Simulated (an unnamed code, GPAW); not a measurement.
# Polarisability and absorbance of two-dimensional BiSb (model structure)

Aim: how much light one layer of BiSb (model structure) absorbs, and at which energies. The cell was made here by substitution or stacking, whether or not such a phase is known. The cell is first relaxed with the unnamed code.

Main program and level: GPAW 26.7.0; DFT, revPBE, plane-wave PAW (GPAW data sets), scalar-relativistic, RPA, optical limit.

Report form: the programs' logs are mostly left out.

## Step 1: Starting point

The cell holds 2 atoms: 1 Bi and 1 Sb. Cell: a = 4.477 Å, b = 4.477 Å, c = 26.866 Å, α = 90.0°, β = 90.0°, γ = 60.0°. All As replaced by Bi in a single layer of SbAs. Vacuum lies along c. The height across the vacuum is the one that the program set for its solve, not the one typed.

## Step 2: Relaxation

The structure was built or cut out here, so it is relaxed before any spectrum is computed.

This step: DFT, revPBE, plane-wave PAW, default files, scalar-relativistic, relaxation (unnamed code).

input.yaml reads:

```yaml
crystal:
  lattice:
    - [4.4766983149, 2.9e-09, 0.0]
    - [2.2383491549, 3.8769344672, 0.0]
    - [0.0, 0.0, 17.39222307]
  atoms:
    - { symbol: Bi, position: [0.0, 0.0, 0.45592673] }
    - { symbol: Sb, position: [0.6666666667, 0.6666666667, 0.54407327] }
  periodic: [true, true, false]
kpoints:
  mp_grid: { grid: [6, 6, 1] }
scf:
  occupations: { method: fermi_dirac, width: 0.05 }
hamiltonian:
  xc: revpbe
output:
  forces: true
  stress: true
relax:
  f_tol: 0.02
  max_steps: 50
  cell: {}
```

Launch:

```bash
$ dft run input.yaml --threads 1 --pin off --max-ram 4096MiB --backend cpu --events-out ev --progress --plain --runs-dir out
```

The job ended after 31 s (1 thread of Arm Neoverse V2, shared host; peak memory 0.5 GiB).

With the open boundary the program solves in a cell lengthened to 26.9 Å along the normal; volumes below are of that cell.

Step by step:

```
step  energy less that of the first step (eV)  largest force component (eV/Å)  volume (Å³)
   1                                   0.0000                          0.5025       466.28
   2                                   0.0350                          1.1408       444.22
   3                                  -0.0523                          0.1208       450.73
   4                                  -0.0661                          0.1818       439.70
   5                                  -0.0734                          0.0539       428.54
   6                                  -0.0736                          0.0055       428.82
  7*                                  -0.0725                          0.0053       428.82
```

Relaxation steps marked * repeat the geometry before them on a plane-wave basis chosen anew for their cell, so energy and pressure can jump there. Relaxation step 2 was tried and not accepted.

Forces are held to the 6 operations that the run works with; a distortion that breaks them can't arise in this run.

```
cell as run  before  after  change
      a (Å)   4.477  4.293  -4.1 %
      b (Å)   4.477  4.293  -4.1 %
```

The atoms that moved most (Å, along periodic axes as changes of fractional coordinates times the final cell, across vacuum about the mean position):

```
atom     dx     dy      dz  length
 Bi1  0.000  0.000  -0.069   0.069
 Sb2  0.000  0.000   0.069   0.069
```

Final coordinates:

```
Bi Sb
1.0
     4.29307    0.00000    0.00000
     2.14653    3.71791    0.00000
     0.00000    0.00000   26.86613
Bi Sb
1 1
Cartesian
  0.0000 0.0000 7.8610
  4.2931 2.4786 9.5313
```

The relaxation ends with a largest force component of 0.0053 eV/Å.

## Step 3: Ground state

First the ground state: is it a metal or has it a gap?

This step: DFT, revPBE, plane-wave PAW (GPAW data sets), scalar-relativistic, ground state (GPAW 26.7.0).

The cell differs from the one that the last finished run ended in (c 26.866 → 17.392 Å).

gs.py reads:

```python
from ase import Atoms
from ase.dft.bandgap import bandgap
from gpaw import GPAW, PW, FermiDirac

atoms = Atoms(['Bi', 'Sb'],
              cell=[[4.293069897525, 0.000000002814, 0.000000000000],
                    [2.146534946325, 3.717907592886, 0.000000000000],
                    [0.000000000000, 0.000000000000, 17.392223070000]],
              scaled_positions=[[1.000000000000, 1.000000000000, 0.451981672600],
                                [0.666666666667, 0.666666666667, 0.548018327400]],
              pbc=[True, True, False])
atoms.calc = GPAW(mode=PW(500), xc='revPBE', kpts={'size': (6, 6, 1), 'gamma': True},
                  occupations=FermiDirac(0.05), maxiter=150, txt='gs.txt')
print('energy (eV)', atoms.get_potential_energy())
print('Fermi level (eV)', atoms.calc.get_fermi_level())
print('valence electrons', atoms.calc.get_number_of_electrons())
print('gap (eV)', bandgap(atoms.calc, output=None)[0])
print('direct gap (eV)', bandgap(atoms.calc, direct=True, output=None)[0])
atoms.calc.write('gs.gpw')
```

Launch:

```bash
$ OMP_NUM_THREADS=1 python gs.py
```

Read-outs, printed or worked out from the files:

| Property | Result |
| --- | --- |
| energy | -8.378 eV |
| Fermi energy | -1.527 eV |
| gap on the k-mesh | 1.004 eV |
| direct gap on the mesh | 1.004 eV |
| electrons | 30 |

There is a gap, 1.00 eV on this mesh (points off the mesh can give less), so no carriers' term is needed.

## Step 4: Bands for the response

At the fixed density, many empty bands are solved on the mesh of the response, since the spectrum sums over them.

This step: DFT, revPBE, plane-wave PAW (GPAW data sets), scalar-relativistic, bands at fixed density (GPAW 26.7.0).

nscf.py reads:

```python
from ase.dft.bandgap import bandgap
from gpaw import GPAW, FermiDirac

calc = GPAW('gs.gpw').fixed_density(kpts={'size': (18, 18, 1), 'gamma': True}, nbands=60, convergence={'bands': 54},
                                    occupations=FermiDirac(0.001), txt='nscf.txt')
print('gap (eV)', bandgap(calc, output=None)[0])
print('direct gap (eV)', bandgap(calc, direct=True, output=None)[0])
print('top band over the Fermi level (eV)', min(calc.get_eigenvalues(kpt=k)[53] for k in range(len(calc.get_ibz_k_points()))) - calc.get_fermi_level())
calc.write('full.gpw', mode='all')
```

Launch:

```bash
$ OMP_NUM_THREADS=1 python nscf.py
```

## Step 5: Dielectric function, RPA

Local fields let the induced charge screen the field inside the cell, which as a rule lowers ε, most along directions where the density is uneven.

This step: DFT, revPBE, plane-wave PAW (GPAW data sets), scalar-relativistic, RPA, optical limit (GPAW 26.7.0).

df.py reads:

```python
from gpaw.response.df import DielectricFunction

df = DielectricFunction('full.gpw', frequencies={'type': 'nonlinear', 'domega0': 0.03, 'omega2': 8},
                        ecut=80,
                        eta=0.1,
                        nbands=54,
                        truncation='2D',
                        txt='df.txt')
for direction in ['x', 'z']:
    df.get_polarizability(xc='RPA', direction=direction, filename=f'df_{direction}.csv')
```

Launch:

```bash
$ OMP_NUM_THREADS=1 python df.py
```

Numbers from this step:

| Property | Result |
| --- | --- |
| static polarisability along x | 5.872 Å |
| strongest absorbance peak | 3.299 eV |
| peak absorbance | 14.43 % |

Some rows of df_x.csv (energy; Re and Im without local fields; Re and Im with them):

```text
0.000000, 7.056315, 0.000000, 5.872062, 0.000000
0.460735, 7.462392, 0.206267, 6.215793, 0.176125
0.943989, 9.250579, 2.657628, 7.757588, 2.414125
1.451455, 7.261078, 4.523705, 5.636698, 3.971447
1.984998, 8.856595, 10.552757, 7.252067, 7.944765
2.546682, 1.496991, 8.446262, 1.200429, 6.726545
3.138794, 0.400430, 10.336840, 1.441061, 6.726030
3.763875, -2.270185, 5.941838, -0.551929, 4.890764
4.424758, -3.239444, 3.630580, -1.893306, 3.495752
5.124608, -2.738290, 1.337068, -2.626119, 2.112300
5.866977, -1.578298, 0.772857, -1.731981, 1.401880
6.655862, -1.093090, 1.209238, -1.275283, 0.998899
7.495775, -1.206397, 0.805282, -1.152585, 0.723655
8.391833, -0.920654, 0.681555, -0.847281, 0.573114
9.349861, -0.891495, 0.389216, -0.836607, 0.371772
10.376517, -0.670333, 0.373170, -0.604647, 0.269037
11.479449, -0.566972, 0.216398, -0.476685, 0.199029
12.667487, -0.486487, 0.216450, -0.410854, 0.190356
13.950874, -0.496018, 0.209110, -0.290220, 0.186761
15.341572, -0.399408, 0.068007, -0.384148, 0.182593
```

The absorbance of the free sheet, E ∥ x has structure finer than the step of the table below, so its rows give means over 0.5 eV, whole bins alone (the curve runs from 0 to 15.8 eV). Peaks (eV: height): 2.43: 11.5, 3.30: 14.4, 3.85: 11.3, 4.79: 10.3, 14.77: 3.36.

Values under the direct gap are tails of Lorentzian lines. The absorbance of the free sheet, E ∥ x by photon energy; means over each step:

| photon energy (eV) | absorbance of the free sheet, E ∥ x (%) |
| --- | --- |
| 0.5 | 0.0876 |
| 1.0 | 1.20 |
| 1.5 | 2.62 |
| 2.0 | 8.01 |
| 2.5 | 10.2 |
| 3.0 | 11.0 |
| 3.5 | 11.2 |
| 4.0 | 10.3 |
| 4.5 | 9.15 |
| 5.0 | 8.19 |
| 5.5 | 5.51 |
| 6.0 | 4.47 |
| 6.5 | 3.98 |
| 7.0 | 4.07 |
| 7.5 | 3.29 |
| 8.0 | 2.92 |
| 8.5 | 3.00 |
| 9.0 | 3.04 |
| 9.5 | 2.24 |
| 10.0 | 1.97 |
| 10.5 | 1.91 |
| 11.0 | 1.78 |
| 11.5 | 1.53 |
| 12.0 | 1.54 |
| 12.5 | 1.62 |
| 13.0 | 1.49 |
| 13.5 | 1.43 |
| 14.0 | 1.65 |
| 14.5 | 2.21 |
| 15.0 | 2.42 |
| 15.5 | 1.46 |

The Im polarisability per area has structure finer than the step of the table below, so its rows give means over 0.5 eV, whole bins alone (the curve runs from 0 to 15.8 eV). Peaks (eV: height): E ∥ x 1.01: 3.19, 1.42: 4.30, 2.06: 8.58, 2.39: 8.47, 3.30: 8.08; E ∥ z 13.51: 0.766, 15.54: 1.04.

Values under the direct gap are tails of Lorentzian lines. Table of Im polarisability per area by photon energy; means over each step:

| photon energy (eV) | E ∥ x (Å) | E ∥ z (Å) |
| --- | --- | --- |
| 0.5 | 0.239 | 3.9e-4 |
| 1.0 | 1.87 | 9.5e-4 |
| 1.5 | 2.84 | 0.00319 |
| 2.0 | 6.82 | 0.0123 |
| 2.5 | 7.23 | 0.0115 |
| 3.0 | 6.51 | 0.0148 |
| 3.5 | 5.73 | 0.0177 |
| 4.0 | 4.56 | 0.0284 |
| 4.5 | 3.53 | 0.0604 |
| 5.0 | 2.85 | 0.123 |
| 5.5 | 1.67 | 0.0865 |
| 6.0 | 1.23 | 0.0479 |
| 6.5 | 1.00 | 0.0442 |
| 7.0 | 0.953 | 0.0566 |
| 7.5 | 0.716 | 0.141 |
| 8.0 | 0.591 | 0.137 |
| 8.5 | 0.572 | 0.165 |
| 9.0 | 0.547 | 0.150 |
| 9.5 | 0.380 | 0.197 |
| 10.0 | 0.317 | 0.191 |
| 10.5 | 0.292 | 0.238 |
| 11.0 | 0.260 | 0.277 |
| 11.5 | 0.212 | 0.280 |
| 12.0 | 0.205 | 0.360 |
| 12.5 | 0.207 | 0.506 |
| 13.0 | 0.183 | 0.599 |
| 13.5 | 0.169 | 0.721 |
| 14.0 | 0.188 | 0.656 |
| 14.5 | 0.245 | 0.561 |
| 15.0 | 0.261 | 0.640 |
| 15.5 | 0.151 | 0.927 |

Table of Re polarisability per area by photon energy:

```csv
photon energy (eV),E ∥ x (Å),E ∥ z (Å)
0.0,5.87,0.343
0.5,6.29,0.344
1.0,6.86,0.347
1.5,5.37,0.353
2.0,7.02,0.361
2.5,1.37,0.356
3.0,1.24,0.369
3.5,-1.55,0.380
4.0,-1.65,0.400
4.5,-1.69,0.431
5.0,-2.86,0.392
5.5,-2.11,0.333
6.0,-1.71,0.360
6.5,-1.24,0.402
7.0,-1.15,0.447
7.5,-1.15,0.509
8.0,-0.891,0.436
8.5,-0.814,0.453
9.0,-0.805,0.437
9.5,-0.740,0.470
10.0,-0.679,0.494
10.5,-0.569,0.485
11.0,-0.586,0.518
11.5,-0.472,0.515
12.0,-0.444,0.637
12.5,-0.412,0.622
13.0,-0.370,0.510
13.5,-0.337,0.396
14.0,-0.287,0.288
14.5,-0.226,0.250
15.0,-0.424,0.446
15.5,-0.381,0.259
```

## Step 6: What came out

| Property | Result |
| --- | --- |
| static polarisability along x | 5.87 Å |
| strongest absorbance peak | 3.30 eV |
| peak absorbance | 14.4 % |

At this level (revPBE, RPA) the BiSb sheet has a static in-plane polarisability of 5.87 Å and absorbs 9.3 % of green light at normal incidence. In the base run the highest peak of the absorbance is 14.4 % of normally incident light, at 3.30 eV (E ∥ x, up to 16 eV). On the mesh the gap is 1.00 eV and the least direct gap 1.00 eV. Excitons and phonon-assisted transitions are missing; revPBE gaps are as a rule too small, which pulls the onset down and the polarisability up, while the missing spin-orbit coupling works the other way with such heavy atoms. Spin-orbit coupling is left out although heavy atoms are present. The sum runs over mesh points, so small or evenly spaced maxima can still be ripples of the mesh. The curves end at 16 eV, about where the summed bands run out. GPAW gives the polarisability directly, with the Coulomb interaction cut off across the sheet.

[Machine, clock and banner lines and Python warnings are left out of the logs.]

[Logs are printed without paths, hosts, clocks, repeated set-up lines and the standing remarks that a program may print on its own settings, such as how far it seeks lower states.]

[Hosts, paths, dates, database ids (printed as entryN), source tags and the programs' standing remarks are cut or masked in the printed files.]
